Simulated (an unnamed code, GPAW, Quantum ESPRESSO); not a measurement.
# Angle-resolved view of monolayer T-VS2, part 2 of 3

Aim: the bands that angle-resolved photoemission would see on monolayer T-VS2, and the vacuum level.

unnamed code, Quantum ESPRESSO 7.5 and GPAW 26.7.0; DFT, PBEsol, plane-wave PAW, default files, scalar-relativistic (the session's first sound run).

So far, work function, upper face (eV): step 3 (relaxation) 5.62.

**4. Layer-resolved bands, DOS and potential (continued)**

Regions along c: top from 10.0 to 14.3 Å, middle from 8.3 to 9.5 Å.

States with weight above 0.08 nearest the zero at K of the zone, within the window kept, -6.0 to 2.9 eV (levels that the program groups as degenerate share a row):

| E (eV) | weight, total | weight, top | weight, middle | spin |
| --- | --- | --- | --- | --- |
| -2.74 | 1.00 | 0.26 | 0.34 | down |
| -2.74 | 1.00 | 0.26 | 0.34 | down |
| 0.30 | 1.00 | 0.03 | 0.76 | up |
| 0.71 | 1.00 | 0.09 | 0.74 | up |
| 0.71 | 1.00 | 0.09 | 0.74 | up |
| 0.87 | 1.00 | 0.03 | 0.76 | down |
| 1.22 | 2.00 | 0.16 | 1.49 | down |
| 2.58 | 1.00 | 0.14 | 0.60 | up |
| 2.58 | 1.00 | 0.14 | 0.60 | up |
| 2.82 | 1.00 | 0.14 | 0.61 | down |

States with weight above 0.08 nearest the zero at Γ of the zone, within the window kept, -6.0 to 2.9 eV (levels that the program groups as degenerate share a row):

| E (eV) | weight, total | weight, top | weight, middle | spin |
| --- | --- | --- | --- | --- |
| -0.51 | 1.00 | 0.04 | 0.76 | up |
| -0.51 | 1.00 | 0.04 | 0.76 | up |
| 0.05 | 1.00 | 0.04 | 0.76 | down |
| 0.05 | 1.00 | 0.04 | 0.76 | down |
| 0.13 | 1.00 | 0.14 | 0.48 | up |
| 0.18 | 1.00 | 0.37 | 0.05 | down |
| 0.18 | 1.00 | 0.37 | 0.05 | down |
| 0.21 | 1.00 | 0.37 | 0.05 | up |
| 0.21 | 1.00 | 0.37 | 0.05 | up |
| 0.64 | 1.00 | 0.14 | 0.49 | down |

States with weight above 0.08 nearest the zero at M of the zone, within the window kept, -6.0 to 2.9 eV (levels that the program groups as degenerate share a row):

| E (eV) | weight, total | weight, top | weight, middle | spin |
| --- | --- | --- | --- | --- |
| -2.28 | 1.00 | 0.31 | 0.21 | up |
| -2.25 | 1.00 | 0.31 | 0.21 | down |
| -1.48 | 1.00 | 0.34 | 0.11 | down |
| -1.47 | 1.00 | 0.33 | 0.11 | up |
| -0.82 | 1.00 | 0.14 | 0.53 | up |
| -0.38 | 1.00 | 0.14 | 0.53 | down |
| 0.46 | 1.00 | 0.01 | 0.93 | up |
| 0.98 | 1.00 | 0.03 | 0.82 | up |
| 1.03 | 1.00 | 0.01 | 0.93 | down |
| 1.55 | 1.00 | 0.03 | 0.83 | down |

The largest force component on a free atom is 0.047 eV/Å, a little over the usual target of 0.03 eV/Å. At the Fermi level the DOS is 2.00 states/eV a cell, and on the broadened curves V 3d holds 75 % of the total there.

**5. Quantum ESPRESSO: self-consistent run**

This step: DFT, PBEsol, plane waves, ultrasoft GBRV pseudopotentials, scalar-relativistic (Quantum ESPRESSO 7.5).

The main run's cell is run in Quantum ESPRESSO, with other potentials, to see which digits hang on the program.

scf.in

```
&control
  calculation = 'scf'
  prefix = 'pes'
  outdir = './tmp'
  pseudo_dir = './pp'
  tprnfor = .true.
/
&system
  ibrav = 0
  nat = 3
  ntyp = 2
  ecutwfc = 40.0
  ecutrho = 200.0
  occupations = 'smearing'
  nbnd = 21
  smearing = 'fd'
  degauss = 0.00367
  nspin = 2
  starting_magnetization(2) = 0.154
/
&electrons
  conv_thr = 1.8e-08
  mixing_beta = 0.3
  electron_maxstep = 120
  mixing_mode = 'local-TF'
/
ATOMIC_SPECIES
S 32.0600 s_pbesol_v1.4.uspp.F.UPF
V 50.9415 v_pbesol_v1.4.uspp.F.UPF
CELL_PARAMETERS angstrom
 3.264513223 0.000000000 0.000000000
 1.632254186 2.827174616 0.000000000
 0.000000000 0.000000000 17.849477930
ATOMIC_POSITIONS crystal
S 0.777374790 0.559444426 0.579105297
V 0.444038951 0.226129449 0.500000000
S 0.110703112 0.892814473 0.420894703
K_POINTS automatic
12 12 1 0 0 0
```

On the command line:

```
$ OMP_NUM_THREADS=1 mpirun -n 4 pw.x -nk 4 -in scf.in > scf.out
```

Numbers from this step:

```yaml
free_energy: -2628.6178 eV
fermi_energy: -1.007 eV
absolute_magnetization: 0.74 μB
magnetization: 0.57 μB
site_moments: -0.0254, 0.5212, -0.0254 μB
```

The cell carries a net spin moment of 0.57 μB and an absolute one of 0.74 μB.

**6. Quantum ESPRESSO: planar potential**

pp.x writes the bare plus Hartree potential and average.x takes its planar mean, whose flat part in the vacuum is the vacuum level.

pp.in

```
&inputpp
  prefix = 'pes'
  outdir = './tmp'
  filplot = 'v.dat'
  plot_num = 11
/
```

average.in

```
1
v.dat
1.0
400
3
3.779
```

On the command line:

```
$ OMP_NUM_THREADS=1 pp.x -in pp.in > pp.out
$ OMP_NUM_THREADS=1 average.x < average.in > average.out
```

Numbers from this step:

| Quantity | Value |
| --- | --- |
| work function, upper face | 5.614 eV |
| work function, lower face | 5.614 eV |

From the Fermi level. The planar mean, electrostatic potential by z:

| z (Å) | planar mean, electrostatic potential (eV) |
| --- | --- |
| 0.0 | 5.61 |
| 0.5 | 5.61 |
| 1.0 | 5.61 |
| 1.5 | 5.61 |
| 2.0 | 5.61 |
| 2.5 | 5.61 |
| 3.0 | 5.61 |
| 3.5 | 5.61 |
| 4.0 | 5.61 |
| 4.5 | 5.61 |
| 5.0 | 5.60 |
| 5.5 | 5.53 |
| 6.0 | 5.22 |
| 6.5 | 3.64 |
| 7.0 | -3.58 |
| 7.5 | -12.8 |
| 8.0 | -7.57 |
| 8.5 | -9.55 |
| 9.0 | -14.5 |
| 9.5 | -7.22 |
| 10.0 | -9.97 |
| 10.5 | -11.4 |
| 11.0 | -0.290 |
| 11.5 | 4.40 |
| 12.0 | 5.37 |
| 12.5 | 5.56 |
| 13.0 | 5.60 |
| 13.5 | 5.61 |
| 14.0 | 5.61 |
| 14.5 | 5.61 |
| 15.0 | 5.61 |
| 15.5 | 5.61 |
| 16.0 | 5.61 |
| 16.5 | 5.61 |
| 17.0 | 5.61 |
| 17.5 | 5.61 |

**7. Projected DOS and spectra**

projwfc.x splits the states by atom and shell, which the spectra need, since each shell has its own cross section.

projwfc.in

```
&projwfc
  prefix = 'pes'
  outdir = './tmp'
  filpdos = 'pes'
  ngauss = 0
  degauss = 0.01102
  DeltaE = 0.05
  Emin = -31.01
  Emax = 10.99
/
```

On the command line:

```
$ OMP_NUM_THREADS=1 mpirun -n 4 projwfc.x -in projwfc.in > projwfc.out
```

This step gave:

- share of occupied states in no projected shell: 0.0108 of the occupied states in the window
- DOS at the Fermi level: 1.973 states/eV/cell

The DOS has structure finer than the step of the table below, so its rows give means over 1 eV, whole bins alone (the curve runs from -16.1 to 6.12 eV). Peaks (eV: height): total -12.3: 5.15, -4.7: 4.84, -3.2: 5.25, 1.0: 4.69; S 3p -4.7: 3.78, -3.2: 3.23, -2.2: 2.21, -1.5: 2.16; V 3d -4.7: 0.762, -3.1: 2.02, 1.0: 3.60, 3.1: 1.91; S 3s -12.3: 4.56; V 4s -14.0: 0.225, -13.6: 0.230, -13.2: 0.213, -12.8: 0.163.

* holds the states left over by the projection beside any projected weight of its own. DOS against E, zero at the Fermi level; means over each step; values in states/eV/cell:

| E (eV) | total | S 3p | V 3d | S 3s | V 4s | V 4p* |
| --- | --- | --- | --- | --- | --- | --- |
| -15 | 3.7e-4 | 6.1e-6 | 0 | 2.1e-4 | 1.6e-4 | 0 |
| -14 | 0.435 | 0.0130 | 6.4e-4 | 0.266 | 0.155 | 0.00108 |
| -13 | 1.48 | 0.0464 | 0.0524 | 1.22 | 0.150 | 0.00730 |
| -12 | 2.08 | 0.0342 | 0.163 | 1.85 | 0.0281 | 0.00816 |
| -11 | 0 | 0 | 0 | 0 | 0 | 0 |
| -10 | 0 | 0 | 0 | 0 | 0 | 0 |
| -9 | 0 | 0 | 0 | 0 | 0 | 0 |
| -8 | 0 | 0 | 0 | 0 | 0 | 0 |
| -7 | 0 | 0 | 0 | 0 | 0 | 0 |
| -6 | 0.380 | 0.261 | 0.0693 | 0.00606 | 0.0396 | 0.00422 |
| -5 | 2.50 | 1.85 | 0.443 | 0.0695 | 0.0871 | 0.0459 |
| -4 | 1.99 | 1.36 | 0.482 | 0.0601 | 0.0468 | 0.0340 |
| -3 | 3.69 | 2.30 | 1.24 | 0.0809 | 0.0238 | 0.0522 |
| -2 | 2.31 | 1.82 | 0.382 | 0.0514 | 0.0112 | 0.0415 |
| -1 | 1.28 | 0.881 | 0.368 | 0.0114 | 0.00274 | 0.0215 |
| 0 | 1.88 | 0.398 | 1.42 | 0.0168 | 0.0102 | 0.0362 |
| 1 | 3.67 | 0.829 | 2.77 | 0.00469 | 0.0268 | 0.0347 |
| 2 | 1.11 | 0.332 | 0.702 | 0.0255 | 0.00640 | 0.0452 |
| 3 | 2.90 | 1.18 | 1.51 | 0.0909 | 0.00772 | 0.106 |
| 4 | 0.287 | 0.100 | 0.157 | 0.0142 | 0.00405 | 0.0110 |
| 5 | 0.239 | 0.00225 | 0.00178 | 0.00547 | 0.0106 | 0.219 |

**8. Quantum ESPRESSO: bands**

The bands are solved at chosen points on the fixed potential, and their plane-wave coefficients give each state's share by layer.

bands.in

```
&control
  calculation = 'bands'
  prefix = 'pes'
  outdir = './tmp'
  pseudo_dir = './pp'
  verbosity = 'high'
/
&system
  ibrav = 0
  nat = 3
  ntyp = 2
  ecutwfc = 40.0
  ecutrho = 200.0
  occupations = 'smearing'
  nbnd = 21
  smearing = 'fd'
  degauss = 0.00367
  nspin = 2
  starting_magnetization(2) = 0.154
/
&electrons
  conv_thr = 1.8e-08
  mixing_beta = 0.3
  electron_maxstep = 120
  mixing_mode = 'local-TF'
  diago_full_acc = .true.
/
ATOMIC_SPECIES
S 32.0600 s_pbesol_v1.4.uspp.F.UPF
V 50.9415 v_pbesol_v1.4.uspp.F.UPF
CELL_PARAMETERS angstrom
 3.264513223 0.000000000 0.000000000
 1.632254186 2.827174616 0.000000000
 0.000000000 0.000000000 17.849477930
ATOMIC_POSITIONS crystal
S 0.777374790 0.559444426 0.579105297
V 0.444038951 0.226129449 0.500000000
S 0.110703112 0.892814473 0.420894703
K_POINTS crystal
48
 -0.33333333 0.33333333 0.00000000 1
 -0.36666667 0.31666667 0.00000000 1
 -0.40000000 0.30000000 0.00000000 1
 -0.43333333 0.28333333 0.00000000 1
 -0.46666667 0.26666667 0.00000000 1
 0.50000000 0.25000000 0.00000000 1
 ! [... 40 more points ...]
 -0.36666667 0.26666667 0.00000000 1
 -0.35000000 0.30000000 0.00000000 1
```

On the command line:

```
$ OMP_NUM_THREADS=1 mpirun -n 4 pw.x -nk 4 -in bands.in > bands.out
```

A(k,E), total, spin up over k along the path and E. Zero: Fermi level.

Values in eV⁻¹, 12 rows by 16 columns, each cell a mean:
```
1.88 0.96 0.79 1.72 1.89 0.92 0.16 0.48 1.16 1.26 1.08 0.27 0.18 0.82 1.16 1.92
0.19 0.36 0.54 0.31 0.20 0.12 0.08 0.10 0.18 0.25 0.21 0.19 0.18 0.17 0.19 0.18
2.63 2.47 2.10 2.00 2.06 2.05 1.41 1.88 2.06 2.03 1.97 1.95 1.94 1.97 2.17 2.59
0.52 0.73 1.06 1.12 1.13 1.32 3.28 1.93 1.16 1.00 0.51 0.29 0.31 1.03 1.00 0.56
0.07 0.08 0.18 0.95 1.28 2.45 0.87 1.95 2.19 1.76 1.26 1.53 1.56 0.26 0.08 0.07
0.14 0.66 1.02 0.75 1.68 0.78 1.04 0.84 0.94 0.66 1.60 1.53 1.43 1.66 0.44 0.14
2.83 2.21 1.93 1.73 1.31 1.15 1.76 1.40 1.24 1.64 1.09 1.19 1.28 1.50 2.40 2.82
0.49 1.47 1.40 1.31 0.93 1.05 0.43 0.80 1.08 0.87 1.30 1.12 1.09 1.20 1.53 0.52
2.74 1.73 2.01 1.85 1.35 0.50 0.16 0.25 0.94 1.81 1.64 1.08 1.04 1.04 1.13 2.59
0.36 0.55 0.14 0.07 0.11 0.64 0.96 0.87 0.27 0.08 0.39 1.02 0.60 0.87 1.06 0.51
0.04 0.04 0.03 0.02 0.02 0.03 0.03 0.03 0.02 0.02 0.03 0.10 0.54 0.27 0.07 0.04
0.02 0.02 0.02 0.01 0.01 0.01 0.01 0.01 0.01 0.01 0.01 0.02 0.03 0.02 0.02 0.02
```
Columns: k along the path (Å⁻¹) from 0 to 3.04; rows upwards: E (eV) from -7.7 to 2.86.

Peaks of A(k,E) at the labelled points: for each region the eleven nearest the zero at most, each over 6 % of that point's highest, and the highest may be left out; weight and spread sum the levels within three half widths or 0.3 eV, so near peaks share levels. Peaks of the spectral function, the first 40 of 79 rows:

| point | weight on | E (eV) | A (1/eV) | weight near the peak | rms spread of levels (eV) |
| --- | --- | --- | --- | --- | --- |
| K | total | -4.74 | 15.33 | 6 | 0.08 |
| K | total | -3.18 | 8.542 | 2 | 0.01 |
| K | total | -2.82 | 11.81 | 4 | 0.051 |
| K | total | -2.76 | 11.7 | 4 | 0.051 |
| K | total | 0.3 | 4.41 | 1 | 0 |
| K | total | 0.7 | 8.937 | 3 | 0.082 |
| K | total | 0.86 | 5.938 | 3 | 0.082 |
| K | total | 1.22 | 8.444 | 2 | 0 |
| K | total | 2.58 | 8.576 | 4 | 0.133 |
| K | total | 2.84 | 8.591 | 4 | 0.133 |
| K | top | -4.74 | 4.03 | 1.597 | 0.081 |
| K | top | -3.18 | 3.042 | 0.729 | 0.01 |
| K | top | -2.82 | 3.244 | 1.089 | 0.051 |
| K | top | -2.76 | 3.218 | 1.089 | 0.051 |
| K | top | 0.7 | 0.987 | 0.269 | 0.057 |
| K | top | 1.22 | 0.923 | 0.221 | 0 |
| K | top | 2.58 | 1.595 | 0.737 | 0.133 |
| K | top | 2.84 | 1.562 | 0.737 | 0.133 |
| K | middle | -4.76 | 2.822 | 1.048 | 0.074 |
| K | middle | -3.16 | 0.543 | 0.079 | 0.01 |
| K | middle | -2.82 | 3.44 | 1.193 | 0.051 |
| K | middle | 0.3 | 2.912 | 0.667 | 0 |
| K | middle | 0.7 | 5.613 | 1.914 | 0.083 |
| K | middle | 0.86 | 3.852 | 1.914 | 0.083 |
| K | middle | 1.22 | 5.389 | 1.279 | 0 |
| K | middle | 2.58 | 3.843 | 1.809 | 0.133 |
| K | middle | 2.84 | 3.935 | 1.809 | 0.133 |
| Γ | total | -5.28 | 5.519 | 2 | 0.055 |
| Γ | total | -5.2 | 5.519 | 2 | 0.055 |
| Γ | total | -3.14 | 9.504 | 4 | 0.084 |
| Γ | total | -2.98 | 9.462 | 4 | 0.084 |
| Γ | total | -1.78 | 8.056 | 2 | 0.002 |
| Γ | total | -0.52 | 8.416 | 2 | 0 |
| Γ | total | 0.18 | 19.87 | 7 | 0.061 |
| Γ | total | 0.64 | 4.762 | 1 | 0 |
| Γ | top | -5.28 | 1.393 | 0.508 | 0.055 |
| Γ | top | -5.2 | 1.403 | 0.508 | 0.055 |
| Γ | top | -3.14 | 1.391 | 0.597 | 0.084 |
| Γ | top | -2.98 | 1.455 | 0.597 | 0.084 |
| Γ | top | -1.78 | 2.31 | 0.578 | 0.002 |

Levels are drawn here with a half width of 0.08 eV, so heights of A(k,E) don't compare between steps with other widths.

**9. The same cell in GPAW**

This step: DFT, PBEsol, PAW datasets of GPAW, plane waves, scalar-relativistic (GPAW 26.7.0).

GPAW, with its own PAW datasets and plane waves, is a further check on the main run's cell.

run.py

```python
import json
import numpy as np
from ase import Atoms
from ase.parallel import paropen
from gpaw import GPAW, PW, FermiDirac, Mixer, MixerDif, setup_paths

setup_paths.insert(0, '.')
atoms = Atoms(['S', 'V', 'S'],
              cell=[[3.264513, 0.0, 0.0], [1.632254, 2.827175, 0.0], [0.0, 0.0, 17.849478]],
              scaled_positions=[[0.777375, 0.559444, 0.579105], [0.444039, 0.226129, 0.5], [0.110703, 0.892814, 0.420895]],
              pbc=(True, True, True),
              magmoms=[0.0, 2.0, 0.0])
params = dict(mode=PW(420),
              xc='PBEsol',
              kpts={'size': (12, 12, 1), 'gamma': True},
              occupations=FermiDirac(0.05),
              nbands=-8,
              maxiter=200,
              txt='gs.txt',
              mixer=MixerDif(0.05, 8, 80))
atoms.calc = calc = GPAW(**params)
atoms.get_potential_energy()
ef = calc.get_fermi_level()
nk, ns = len(calc.get_ibz_k_points()), calc.get_number_of_spins()
out = dict(free=atoms.get_potential_energy(force_consistent=True), ef=ef, nel=calc.get_number_of_electrons(), cell=atoms.cell[:], frac=atoms.get_scaled_positions(wrap=False),
           eig=[[calc.get_eigenvalues(k, s) for k in range(nk)] for s in range(ns)], forces=atoms.get_forces(apply_constraint=False), moments=atoms.get_magnetic_moments())
out['v'] = calc.get_electrostatic_potential().mean(axis=(0, 1))
out['site_potential'] = calc.get_atomic_electrostatic_potentials()
dos = calc.dos(shift_fermi_level=False)
e = ef + np.arange(-30, 12, 0.05)
out['e'], out['dos'] = e - ef, dos.raw_dos(e, width=0.15)
kpts = [[-0.333333, 0.333333, 0.0], [-0.366667, 0.316667, 0.0], [-0.4, 0.3, 0.0], [-0.433333, 0.283333, 0.0], ..., [-0.35, 0.3, 0.0]]  # list cut here
bands = calc.fixed_density(kpts=kpts, symmetry='off', txt='bands.txt', convergence={'bands': -2})
out['band_e'] = [[bands.get_eigenvalues(k, s) for k in range(len(kpts))] for s in range(ns)]
bands.write('bands.gpw', mode='all')
with paropen('out.json', 'w') as f:
    json.dump(out, f, default=lambda a: a.tolist())
```

On the command line:

```
$ gpaw-setup -f PBEsol S > setup.log
$ gpaw-setup -f PBEsol V > setup.log
$ OMP_NUM_THREADS=1 mpirun -n 4 gpaw python run.py > run.log
```

Numbers from this step:

| Property | Result |
| --- | --- |
| free energy | -20.46 eV |
| Fermi energy | -1.763 eV |
| site moments | -0.025, 0.582, -0.025 μB |
| absolute magnetization | 0.6324 μB |
| work function, upper face | 5.621 eV |
| work function, lower face | 5.621 eV |
| DOS at the Fermi level | 1.929 states/eV/cell |

[end of part 2 of 3]

[Logs are printed without paths, hosts, clocks, repeated set-up lines and the standing remarks that a program may print on its own settings, such as how far it seeks lower states.]

[Hosts, paths, dates, database ids (printed as entryN), source tags and the programs' standing remarks are cut or masked in the printed files.]

[Maps of the electrostatic potential energy from the unnamed code leave out the sawtooth potential of an applied field or a dipole correction, so their vacuum need not be flat; work functions include it.]
